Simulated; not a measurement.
# AlN (F-43m): Pb_Al, q = 0

One charge state (0) of a substitutional impurity in AlN (F-43m), run in a cell of 54 host atoms with 1 Al taken out and 1 Pb put in.

Main program and level: unnamed code; plane-wave PAW DFT, r2SCAN; relaxation and single points of a defect supercell.

### 1. Set-up

The cell holds 54 atoms: 26 Al, 27 N and 1 Pb. Cell: a = 9.269 Å, b = 9.269 Å, c = 9.269 Å, α = 60.0°, β = 60.0°, γ = 60.0°. It derives from AlN (space group F-43m). Nearest the centre at fractional (0.333, 0.667, 0.667): Pb35 at 0.00 Å, N34 at 1.89 Å, N18 at 1.89 Å, N30 at 1.89 Å, N36 at 1.89 Å, Al23 at 3.09 Å, Al31 at 3.09 Å, Al21 at 3.09 Å.

Coordinates:

```xyz
54
Lattice="0.0000 6.5542 6.5542 6.5542 0.0000 6.5542 6.5542 6.5542 0.0000" Properties=species:S:1:pos:R:3 pbc="T T T"
Al    0.0000    0.0000    0.0000
N     1.0924    1.0924    1.0924
Al    2.1847    2.1847    0.0000
N     3.2771    3.2771    1.0924
Al    4.3695    4.3695    0.0000
N     5.4618    5.4618    1.0924
Al    2.1847    0.0000    2.1847
N     3.2771    1.0924    3.2771
Al    4.3695    2.1847    2.1847
N     5.4618    3.2771    3.2771
Al    6.5542    4.3695    2.1847
N     7.6466    5.4618    3.2771
Al    4.3695    0.0000    4.3695
N     5.4618    1.0924    5.4618
Al    6.5542    2.1847    4.3695
N     7.6466    3.2771    5.4618
Al    8.7389    4.3695    4.3695
N     9.8313    5.4618    5.4618
Al    0.0000    2.1847    2.1847
N     1.0924    3.2771    3.2771
Al    2.1847    4.3695    2.1847
N     3.2771    5.4618    3.2771
Al    4.3695    6.5542    2.1847
N     5.4618    7.6466    3.2771
Al    2.1847    2.1847    4.3695
N     3.2771    3.2771    5.4618
Al    4.3695    4.3695    4.3695
N     5.4618    5.4618    5.4618
Al    6.5542    6.5542    4.3695
N     7.6466    7.6466    5.4618
Al    4.3695    2.1847    6.5542
N     5.4618    3.2771    7.6466
Al    6.5542    4.3695    6.5542
N     7.6466    5.4618    7.6466
Pb    8.7389    6.5542    6.5542
N     9.8313    7.6466    7.6466
Al    0.0000    4.3695    4.3695
N     1.0924    5.4618    5.4618
Al    2.1847    6.5542    4.3695
N     3.2771    7.6466    5.4618
Al    4.3695    8.7389    4.3695
N     5.4618    9.8313    5.4618
Al    2.1847    4.3695    6.5542
N     3.2771    5.4618    7.6466
Al    4.3695    6.5542    6.5542
N     5.4618    7.6466    7.6466
Al    6.5542    8.7389    6.5542
N     7.6466    9.8313    7.6466
Al    4.3695    4.3695    8.7389
N     5.4618    5.4618    9.8313
Al    6.5542    6.5542    8.7389
N     7.6466    7.6466    9.8313
Al    8.7389    8.7389    8.7389
N     9.8313    9.8313    9.8313
```

Known beforehand: the electronic dielectric constant, 4.64, and the static one, 8.51, computed on the host (DFPT, PBEsol, on the r2SCAN cell), and a cell off the functional's own equilibrium shifts the ionic part.

The cell's shortest repeat is 9.3 Å.

Spin is on, and the cell's moment is fixed at 1 μB.

### 2. Relaxation, r2SCAN

Each atom starts 0.05 Å or so off its site in a random direction: a symmetric start keeps its symmetry, and would miss off-centre moves and Jahn–Teller distortions. Forces are taken at one point at (¼, ¼, ¼). The electron count is odd, so at least one spin is unpaired; this run locks the moment at 1 μB.

Input file q0_M1.relax/input.yaml:

```yaml
crystal:
  lattice:
    - [0.0, 2.18472995, 2.18472995]
    - [2.18472995, 0.0, 2.18472995]
    - [2.18472995, 2.18472995, 0.0]
  atoms:
    - { symbol: Al, position: [0.0, 0.0, 0.0] }
    - { symbol: "N", position: [0.25, 0.25, 0.25] }
  supercell: [3, 3, 3]
  defects: [{ substitution: { at: 34, symbol: Pb } }]
basis:
  ecutwfc: 500
  xc_grid: 2
hamiltonian:
  xc: r2scan
  pseudopotentials: { kind: paw, paw: { folder: soft_1 } }
kpoints:
  mp_grid: { grid: [1, 1, 1], shift: [0.25, 0.25, 0.25] }
magnetization:
  spin_polarized: true
  initial_magnetization: 1
  spin_locking: { lock_magnetization: hard }
scf:
  occupations: { method: fixed }
  max_iter: 100
output:
  forces: true
  charged_corrections: { epsilon: 4.64, static_epsilon: 8.51 }
relax:
  f_tol: 0.02
  max_steps: 80
  random_displacement: { amplitude: 0.05, seed: 4858 }
checkpoint:
  write: "../q0_M1.relax.run"
  compress: false
  write_wavefunctions: true
  write_every: 100000
```

Run with:

```sh
dft run input.yaml --threads 4 --pin off --max-ram 7536MiB --backend cpu --events-out ev --progress --plain --runs-dir out
```

Numbers of over 12 decimals in the logs are rounded to 6 here.

Output:

```text
[... repeated set-up lines and file paths are left out, and long positions are rounded to six places ...]
Warning: This run holds its total moment fixed (magnetization.spin_locking.lock_magnetization: hard) and mixes its density by anderson or broyden (scf.mixing.algorithm, typed or taken by auto). [...]
Engine: dft, aarch64-unknown-linux-gnu
Pseudopotentials: kind: paw
Pseudopotential: Al, paw, valence charge 3, recommended cutoff 500 eV (meta_gga), soft_1/Al.paw
Pseudopotential: N, paw, valence charge 5, recommended cutoff 500 eV (meta_gga), soft_1/N.paw
Pseudopotential: Pb, paw, valence charge 14, recommended cutoff 500 eV (meta_gga), soft_1/Pb.paw
Functional definition: r2SCAN
  parameter k0 = 0.174
  parameter k1 = 0.065
  parameter a1 = 4.9479
  exchange = r2scan_x(k0 = k0, k1 = k1, a1 = a1)
  correlation = r2scan_c
Crystal: 54 atoms, lattice volume = 563.102 Å³
Basis set: ecut = 500 eV, 14331 PW (Γ), exchange–correlation on 144×144×144 points (8 copies of the dense FFT grid, shifted against one another)
Bands: 168, of which v1, the nominal top of the filled ones, is band 114 counted from 1 (113 counted from 0)
Symmetry: 1 space group operations
k-points: 1
Non-local potential: Al, projectors of the file, l = 0: 2, l = 1: 2, l = 2: 1
Non-local potential: N, projectors of the file, l = 0: 2, l = 1: 2, l = 2: 1
Non-local potential: Pb, projectors of the file, l = 0: 2, l = 1: 2, l = 2: 2, l = 3: 1
PAW form: soft (Blöchl's): semilocal exchange-correlation on the pseudo side does not see the compensation charge
PAW frozen core: Al, regenerated for the run's functional (the file was generated under x = pbe(κ = 0.804, μ = 0.219515), c = pbe(β = 0.066725))
PAW frozen core: N, regenerated for the run's functional (the file was generated under x = pbe(κ = 0.804, μ = 0.219515), c = pbe(β = 0.066725))
PAW frozen core: Pb, regenerated for the run's functional (the file was generated under x = pbe(κ = 0.804, μ = 0.219515), c = pbe(β = 0.066725))
PAW one-centre angular grid: Al, 302 points (default); XC on 160 Gauss nodes
PAW one-centre angular grid: N, 302 points (default); XC on 160 Gauss nodes
PAW one-centre angular grid: Pb, 590 points (default); XC on 160 Gauss nodes
Initial density: superposition of atomic densities (chi_scale 0.1, normalization cell, long waves kept (reshape's long-wave potential 0.03 eV rms))
Starting moments: Σ|m| = 1 μB on 54 of 54 sites
Initial wavefunctions: pseudopotential atomic-orbital guess
Functional: x = r2scan, c = r2scan; τ floored in thin density (d = 2e-4 eV/Å³)
SCF iter   1: F=—  HF=-36464.690097 eV  |F-HF|=—  |Δ(HF+E_count)|=         —  Δρ=6.93e-2 (↑6.90e-2 ↓6.93e-2)  dr2=1.32e2  dr2_τ=3.84e0  dr2_m=8.46e-3  M=1.000 μB ∫|m|=1.010 μB  β_m=1.20  ethr=3.10e-3  ⟨swp⟩=6.0  Hψ=1340  notcnv=0  defer=102
preconditioner: auto → Resta (q_TF=auto, 2.345 Å⁻¹)  ε∞=3.3  [insulator: Δε(μ)=0.927 eV  Ē_g=15.687 eV  n_scr=112 (ndim 8)  ℏωp=23.6 eV  f_vac=0.000  ε∞_Penn≈3.3]
spin=Collinear: Resta preconditioning applied to the charge; magnetization (m = ρ↑ − ρ↓) channel mixes plain (no charge-response kernel on spin).
SCF iter   2: F=—  HF=-36438.292142 eV  |F-HF|=—  |Δ(HF+E_count)|=    2.64e1  Δρ=3.60e-2 (↑3.60e-2 ↓3.57e-2)  dr2=3.57e1  dr2_τ=2.91e-1  dr2_m=2.01e-3  M=1.000 μB ∫|m|=1.079 μB  β_m=1.20  ethr=3.10e-3  ⟨swp⟩=4.0  Hψ=611  notcnv=0  defer=102  κ⁻¹=1.0e0(r=1)
SCF iter   3: F=—  HF=-36434.057650 eV  |F-HF|=—  |Δ(HF+E_count)|=    4.23e0  Δρ=1.80e-2 (↑1.80e-2 ↓1.77e-2)  dr2=4.34e0  dr2_τ=4.65e-2  dr2_m=1.21e-3  M=1.000 μB ∫|m|=1.106 μB  β_m=1.20  ethr=3.10e-3  ⟨swp⟩=4.0  Hψ=655  notcnv=0  defer=104  κ⁻¹=5.9e-2(r=2)
SCF iter   4: F=—  HF=-36434.505352 eV  |F-HF|=—  |Δ(HF+E_count)|=   4.48e-1  Δρ=1.18e-2 (↑1.18e-2 ↓1.16e-2)  dr2=1.58e0  dr2_τ=2.22e-2  dr2_m=4.48e-4  M=1.000 μB ∫|m|=1.134 μB  β_m=1.20  ethr=1.91e-3  ⟨swp⟩=2.5  Hψ=392  notcnv=0  defer=104  κ⁻¹=6.0e-3(r=3)
SCF iter   5: F=—  HF=-36434.698188 eV  |F-HF|=—  |Δ(HF+E_count)|=   1.93e-1  Δρ=3.06e-3 (↑1.68e-3 ↓3.06e-3)  dr2=9.42e-2  dr2_τ=2.75e-3  dr2_m=3.39e-3  M=1.000 μB ∫|m|=1.160 μB  β_m=1.20  ethr=6.95e-4  ⟨swp⟩=2.5  Hψ=442  notcnv=0  defer=102  κ⁻¹=6.4e-5(r=4)
SCF iter   6: F=—  HF=-36434.689978 eV  |F-HF|=—  |Δ(HF+E_count)|=   8.21e-3  Δρ=1.13e-3 (↑1.13e-3 ↓9.07e-4)  dr2=1.54e-2  dr2_τ=2.19e-4  dr2_m=1.51e-4  M=1.000 μB ∫|m|=1.107 μB  β_m=1.20  ethr=4.15e-5  ⟨swp⟩=3.0  Hψ=525  notcnv=0  defer=105  κ⁻¹=6.3e-5(r=5)
SCF iter   7: F=—  HF=-36434.691856 eV  |F-HF|=—  |Δ(HF+E_count)|=   1.88e-3  Δρ=7.42e-4 (↑5.11e-4 ↓7.42e-4)  dr2=5.58e-3  dr2_τ=1.01e-4  dr2_m=2.31e-4  M=1.000 μB ∫|m|=1.122 μB  β_m=1.20  ethr=6.79e-6  ⟨swp⟩=3.5  Hψ=584  notcnv=0  defer=105  κ⁻¹=1.7e-5(r=6)
SCF iter   8: F=—  HF=-36434.692598 eV  |F-HF|=—  |Δ(HF+E_count)|=   7.43e-4  Δρ=2.01e-4 (↑1.60e-4 ↓2.01e-4)  dr2=6.02e-4  dr2_τ=1.21e-5  dr2_m=2.75e-5  M=1.000 μB ∫|m|=1.109 μB  β_m=1.20  ethr=2.46e-6  ⟨swp⟩=3.0  Hψ=567  notcnv=0  defer=105  κ⁻¹=4.9e-6(r=7)
SCF iter   9: F=—  HF=-36434.692773 eV  |F-HF|=—  |Δ(HF+E_count)|=   1.75e-4  Δρ=1.30e-4 (↑1.08e-4 ↓1.30e-4)  dr2=3.04e-4  dr2_τ=5.52e-6  dr2_m=1.54e-6  M=1.000 μB ∫|m|=1.109 μB  β_m=1.20  ethr=2.65e-7  ⟨swp⟩=2.5  Hψ=408  notcnv=0  defer=105  κ⁻¹=9.8e-7(r=8)
SCF iter  10: F=—  HF=-36434.692729 eV  |F-HF|=—  |Δ(HF+E_count)|=   4.45e-5  Δρ=3.79e-5 (↑3.48e-5 ↓3.79e-5)  dr2=2.17e-5  dr2_τ=3.60e-7  dr2_m=1.02e-6  M=1.000 μB ∫|m|=1.108 μB  β_m=1.20  ethr=1.34e-7  ⟨swp⟩=2.5  Hψ=547  notcnv=0  defer=105  κ⁻¹=1.1e-6(r=8)
SCF iter  11: F=—  HF=-36434.692735 eV  |F-HF|=—  |Δ(HF+E_count)|=   6.34e-6  Δρ=2.36e-5 (↑2.08e-5 ↓2.36e-5)  dr2=7.65e-6  dr2_τ=1.76e-7  dr2_m=1.13e-7  M=1.000 μB ∫|m|=1.108 μB  β_m=1.20  ethr=4.41e-9  ⟨swp⟩=5.0  Hψ=1079  notcnv=0  κ⁻¹=1.1e-6(r=8)
SCF iter  12: F=—  HF=-36434.692735 eV  |F-HF|=—  |Δ(HF+E_count)|=   9.04e-8  Δρ=1.12e-5 (↑9.83e-6 ↓1.12e-5)  dr2=1.23e-6  dr2_τ=2.76e-8  dr2_m=4.92e-8  M=1.000 μB ∫|m|=1.107 μB  β_m=1.20  ethr=3.37e-9  ⟨swp⟩=4.5  Hψ=960  notcnv=0  κ⁻¹=3.7e-7(r=8)
SCF iter  13: F=-36434.692735 eV  HF=-36434.692735 eV  |F-HF|=7.38e-8  |Δ(HF+E_count)|=   4.10e-7  Δρ=4.69e-6 (↑4.69e-6 ↓4.51e-6)  dr2=2.52e-7  dr2_τ=5.10e-9  dr2_m=4.88e-9  M=1.000 μB ∫|m|=1.107 μB  ethr=5.43e-10  ⟨swp⟩=3.5  Hψ=769  notcnv=0
SCF 1 converged in 13 iterations: F = -36434.692735 eV  dr2 = 2.52e-7
  greatest PAW one-centre occupation: 0.981 electrons in one spin orbital (limit 2), on the Pb atom at site 34 (counted from 0), in its partial waves of l = 2
[...]
relax step   4: F+E_penalty+E_count = -36440.43386443 eV  Δ(F+E_penalty+E_count) = -1.548e-2 eV  max|allowed force component| = 9.288e-2 eV/Å  Δτ_max = 0.0179 Å  (7 SCF iters, dr2 threshold 2.17e-6 eV, accepted)
relax step   5: F+E_penalty+E_count = -36440.43611111 eV  Δ(F+E_penalty+E_count) = -2.247e-3 eV  max|allowed force component| = 3.899e-2 eV/Å  Δτ_max = 0.0078 Å  (7 SCF iters, dr2 threshold 5.39e-7 eV, accepted)
SCF iter   1: F=—  HF=-36440.435345 eV  |F-HF|=—  |Δ(HF+E_count)|=         —  Δρ=3.62e-4 (↑3.21e-4 ↓3.62e-4)  dr2=1.45e-3  dr2_τ=1.93e-3  dr2_m=2.36e-4  M=1.000 μB ∫|m|=1.243 μB  β_m=1.20  ethr=7.00e-6  ⟨swp⟩=6.0  Hψ=681  notcnv=0  defer=104
SCF iter   2: F=—  HF=-36440.437254 eV  |F-HF|=—  |Δ(HF+E_count)|=   1.91e-3  Δρ=1.97e-4 (↑1.97e-4 ↓1.89e-4)  dr2=7.27e-4  dr2_τ=3.22e-6  dr2_m=3.04e-6  M=1.000 μB ∫|m|=1.243 μB  β_m=1.20  ethr=6.38e-7  ⟨swp⟩=2.5  Hψ=664  notcnv=0  defer=104  κ⁻¹=1.0e0(r=1)
SCF iter   3: F=—  HF=-36440.437169 eV  |F-HF|=—  |Δ(HF+E_count)|=   8.52e-5  Δρ=1.23e-4 (↑1.22e-4 ↓1.23e-4)  dr2=2.92e-4  dr2_τ=1.24e-6  dr2_m=6.15e-7  M=1.000 μB ∫|m|=1.244 μB  β_m=1.20  ethr=3.20e-7  ⟨swp⟩=2.0  Hψ=360  notcnv=0  defer=104  κ⁻¹=4.5e-2(r=2)
SCF iter   4: F=—  HF=-36440.437150 eV  |F-HF|=—  |Δ(HF+E_count)|=   1.92e-5  Δρ=3.98e-5 (↑3.83e-5 ↓3.98e-5)  dr2=1.84e-5  dr2_τ=1.97e-7  dr2_m=6.53e-7  M=1.000 μB ∫|m|=1.244 μB  β_m=1.20  ethr=1.28e-7  ⟨swp⟩=2.0  Hψ=469  notcnv=0  defer=98  κ⁻¹=3.6e-3(r=3)
SCF iter   5: F=—  HF=-36440.436905 eV  |F-HF|=—  |Δ(HF+E_count)|=   2.45e-4  Δρ=2.46e-5 (↑2.46e-5 ↓2.44e-5)  dr2=7.09e-6  dr2_τ=7.40e-8  dr2_m=3.98e-8  M=1.000 μB ∫|m|=1.244 μB  β_m=1.20  ethr=8.12e-9  ⟨swp⟩=2.0  Hψ=465  notcnv=0  defer=98  κ⁻¹=1.5e-3(r=4)
SCF iter   6: F=—  HF=-36440.436908 eV  |F-HF|=—  |Δ(HF+E_count)|=   2.20e-6  Δρ=1.11e-5 (↑1.11e-5 ↓9.65e-6)  dr2=1.37e-6  dr2_τ=1.63e-8  dr2_m=2.00e-8  M=1.000 μB ∫|m|=1.243 μB  β_m=1.20  ethr=3.12e-9  ⟨swp⟩=2.0  Hψ=469  notcnv=0  defer=98  κ⁻¹=2.0e-4(r=5)
SCF iter   7: F=—  HF=-36440.436908 eV  |F-HF|=—  |Δ(HF+E_count)|=   3.53e-7  Δρ=3.27e-6 (↑3.27e-6 ↓3.24e-6)  dr2=1.73e-7  dr2_τ=2.49e-9  dr2_m=2.29e-9  M=1.000 μB ∫|m|=1.244 μB  β_m=1.20  ethr=6.05e-10  ⟨swp⟩=2.5  Hψ=470  notcnv=0  defer=98  κ⁻¹=6.6e-5(r=6)
SCF iter   8: F=-36440.436908 eV  HF=-36440.436908 eV  |F-HF|=1.95e-8  |Δ(HF+E_count)|=   7.54e-8  Δρ=1.55e-6 (↑1.55e-6 ↓1.48e-6)  dr2=3.40e-8  dr2_τ=3.43e-10  dr2_m=3.83e-10  M=1.000 μB ∫|m|=1.243 μB  ethr=4.41e-11  ⟨swp⟩=4.0  Hψ=929  notcnv=0
SCF 6 converged in 8 iterations: F = -36440.436908 eV  dr2 = 3.40e-8
relax step   6: F+E_penalty+E_count = -36440.43690797 eV  Δ(F+E_penalty+E_count) = -7.969e-4 eV  max|allowed force component| = 1.678e-2 eV/Å  Δτ_max = 0.0115 Å  (8 SCF iters, accepted)
NSCF: frozen V_eff on 1 k-points
the band table was solved once a step of the walk had ended and its energy, with any forces and stress, was formed, with the checks that follow a solve (1952 applications of the Hamiltonian). They found nothing against the state; [...]
iter 1 solved again at ethr=1.50e-11 eV; its pass at ethr=3.10e-3 eV (dr2=3.40e-8 eV) is discarded
SCF iter   1: F=—  HF=-36440.436908 eV  |F-HF|=—  |Δ(HF+E_count)|=         —  Δρ=1.55e-6 (↑1.55e-6 ↓1.48e-6)  dr2=3.40e-8  dr2_τ=3.43e-10  dr2_m=3.84e-10  M=1.000 μB ∫|m|=1.243 μB  β_m=1.20  ethr=1.50e-11  ⟨swp⟩=1.0  Hψ=940  notcnv=0
SCF iter   2: F=-36440.436908 eV  HF=-36440.436908 eV  |F-HF|=1.26e-8  |Δ(HF+E_count)|=   1.18e-8  Δρ=1.13e-6 (↑1.13e-6 ↓1.10e-6)  dr2=1.81e-8  dr2_τ=1.82e-10  dr2_m=4.05e-11  M=1.000 μB ∫|m|=1.243 μB  ethr=1.50e-11  ⟨swp⟩=3.5  Hψ=876  notcnv=0
SCF 7 converged in 2 iterations: F = -36440.436908 eV  dr2 = 1.81e-8
NSCF: frozen V_eff on 1 k-points
the band table was solved once a step of the walk had ended and its energy, with any forces and stress, was formed, with the checks that follow a solve (1344 applications of the Hamiltonian). They found nothing against the state; [...]
SCF converged after 2 iterations
Stability not checked: this state was not tested for a lower state beside it, because the mixer in use, unlike msr1, does not test its closes by its own steps (another_mixer; see scf.mixing.algorithm and scf.lower_state_search)
Magnetization: 1.0000 μB (114.0000 up, 113.0000 down)
Absolute magnetization: 1.1892 μB (∫|ρ↑−ρ↓|, with the PAW one-centre terms)
Spin contamination: 0.0061 ħ² per cell (⟨S²⟩ above its minimum at these occupations)
Per-site moments (μB) at R_I (Å): [(4.6164722779019226e-5, 0.780079), (0.000628806, 0.780262), (2.87844004824153e-5, 0.780285), [... 51 left out ...]
Free energy (F): -36440.436908 eV
Harris-Foulkes:  -36440.436908 eV  (|F-HF|=1.26e-8)
Internal energy: -36440.436908 eV  (E = F + TS)
E sigma→0 (E₀):  -36440.436908 eV
Fermi energy:    10.267147 (↑ 10.267147, ↓ 7.399381) eV
--- Per-component energies (eV) ---
  E_band       = 331.074102
  E_kinetic    = 4557.667509
  E_local      = -6912.081232  (includes V_loc(G=0)·N_el)
  E_nonlocal   = 1480.554246
  E_hartree    = 2641.434847
  E_xc         = -2761.838706
  E_vxc        = -3306.874740  (∫ρ·V_xc dr)
  E_paw        = -26288.483267  (= ΣΔE_a)
  E_vpaw       = -950.047249  (= ΣTr[D̂ρ^β])
  E_aug_tail   = -0.000215  (compensation charges beyond the density's cutoff)
  E_vtau       = 178.986047  (kinetic-family band-sum trace: ∫τ·v_τ [+ j·A + Jᵃ·Aᵃ] dr)
  E_ewald      = -9156.294332
  E_core_change = -1.395758  (= ΣΔE_core)
  E_smearing   = -0.000000  (= −TS)
  E_closure    = 0.000000  (closes the sum)
  Σ components = -36440.436908   (vs F -36440.436908, Δ=0.00e0)
--- Forces (eV/Å), atoms counted from 1 ---
  atom   1  Al    -0.00317053     0.00093776    -0.00070983
  atom   2  N      0.00015909     0.00252583     0.00049375
  [... 2 atoms left out ...]
  atom   5  Al     0.00245861     0.00004662     0.00318111
  [... 12 atoms left out ...]
  atom  18  N     -0.00701069    -0.00138218    -0.00220073
  [... 4 atoms left out ...]
  atom  23  Al    -0.00156807    -0.01004446    -0.00049471
  [... 1 atom left out ...]
  atom  25  Al     0.00180694     0.00135345    -0.00423393
  [... 4 atoms left out ...]
  atom  30  N      0.00083394    -0.00427784     0.00049157
  atom  31  Al    -0.00150091    -0.00250607    -0.00392710
  [... 2 atoms left out ...]
  atom  34  N     -0.00151305     0.00154710    -0.00641925
  atom  35  Pb    -0.00661254    -0.00990487    -0.00895242
  atom  36  N      0.01223301     0.01723580     0.01526909
  [... 16 atoms left out ...]
  atom  53  Al    -0.00482781    -0.00142583    -0.00111393
  [... 1 atom left out ...]
  max |Σ_I F_I| component: 2.61e-2 eV/Å
--- Band table (eV) ---
  k-point 0 ↑: bands = ["-8.8828", "-8.8658", "-8.8657", "-8.5911", [... 160 left out ...] "18.6610", "19.0262", "19.1368", "19.1372"]
  k-point 0 ↓: bands = ["-8.7454", "-8.7344", "-8.7343", "-8.5331", [... 160 left out ...] "18.6845", "19.0531", "19.1416", "19.1420"]
--- Relaxed structure (6 steps of the walk, 6 accepted, 0 SCFs on fresh bases) ---
  F+E_penalty+E_count = -36440.43690797 eV   max|allowed force component| = 1.678e-2 eV/Å
  atoms:
    - { symbol: Al, position: [-0.001368, 9.464140290083955e-5, 0.000775] }
    - { symbol: N, position: [0.082400, 0.083585, 0.084297] }
    [... 2 atoms left out ...]
    - { symbol: Al, position: [-0.007033, 0.004991, 0.667809] }
    [... 12 atoms left out ...]
    - { symbol: N, position: [0.043802, 0.762770, 0.763494] }
    [... 4 atoms left out ...]
    - { symbol: Al, position: [0.332171, 0.005880, 0.667762] }
    [... 1 atom left out ...]
    - { symbol: Al, position: [0.332268, 0.327885, 0.005659] }
    [... 4 atoms left out ...]
    - { symbol: N, position: [0.427925, 0.378657, 0.763452] }
    - { symbol: Al, position: [0.332142, 0.667032, 0.006618] }
    [... 2 atoms left out ...]
    - { symbol: N, position: [0.427894, 0.762843, 0.379348] }
    - { symbol: Pb, position: [0.332726, 0.667586, 0.668286] }
    - { symbol: N, position: [0.429352, 0.764288, 0.765005] }
    [... 16 atoms left out ...]
    - { symbol: Al, position: [0.670983, 0.667047, 0.667743] }
    [... 1 atom left out ...]
```

Wall time 2.1 min (4 threads of Arm Neoverse V1, shared host); peak memory 1.9 GiB; 8.2 min of CPU time.

Step by step:

| step | energy less that of the first step (eV) | largest force component (eV/Å) |
| --- | --- | --- |
| 1 | 0.0000 | 5.9395 |
| 2 | -4.6289 | 1.9361 |
| 3 | -5.7257 | 0.1864 |
| 4 | -5.7411 | 0.0929 |
| 5 | -5.7434 | 0.0390 |
| 6 | -5.7442 | 0.0168 |

The atoms that moved most (Å, from the sites as typed, ahead of the random displacement, the mean shift of all atoms taken out):

| atom | dx | dy | dz | length |
| --- | --- | --- | --- | --- |
| N36 | 0.184 | 0.184 | 0.183 | 0.318 |
| N30 | -0.169 | 0.164 | -0.169 | 0.290 |
| N34 | -0.169 | -0.169 | 0.164 | 0.290 |
| N18 | 0.164 | -0.169 | -0.169 | 0.290 |
| Al31 | 0.038 | 0.038 | 0.001 | 0.053 |
| Al23 | 0.038 | 0.002 | 0.037 | 0.053 |
| Al53 | 0.001 | 0.037 | 0.037 | 0.053 |
| Al17 | -0.001 | -0.036 | -0.036 | 0.051 |

The largest force component ends at 0.0168 eV/Å, within the tolerance of 0.02 eV/Å. The energy fell by 5.74 eV, counted from the randomly displaced start.

Neighbours of Pb35 at the end:

| atom | distance (Å) |
| --- | --- |
| N18 | 2.187 |
| N30 | 2.187 |
| N34 | 2.187 |
| N36 | 2.195 |
| Al53 | 3.130 |
| Al23 | 3.131 |
| Al31 | 3.131 |
| Al25 | 3.138 |
| Al51 | 3.138 |
| Al47 | 3.138 |
| Al5 | 3.138 |
| Al21 | 3.139 |
| Al13 | 3.139 |
| Al33 | 3.152 |
| Al29 | 3.153 |
| Al17 | 3.153 |

[end of part 1 of 2]

[Logs are printed without paths, hosts, clocks, repeated set-up lines and the standing remarks that a program may print on its own settings, such as how far it seeks lower states.]

[Hosts, paths, dates, database ids (printed as entryN), source tags and the programs' standing remarks are cut or masked in the printed files.]

[A defect's name tells the site on which it was built; relaxed atoms can leave that site.]

[For some hosts the program warned that the k-mesh of the response run may be too coarse for force constants and the static dielectric constant; such warnings are not shown here.]
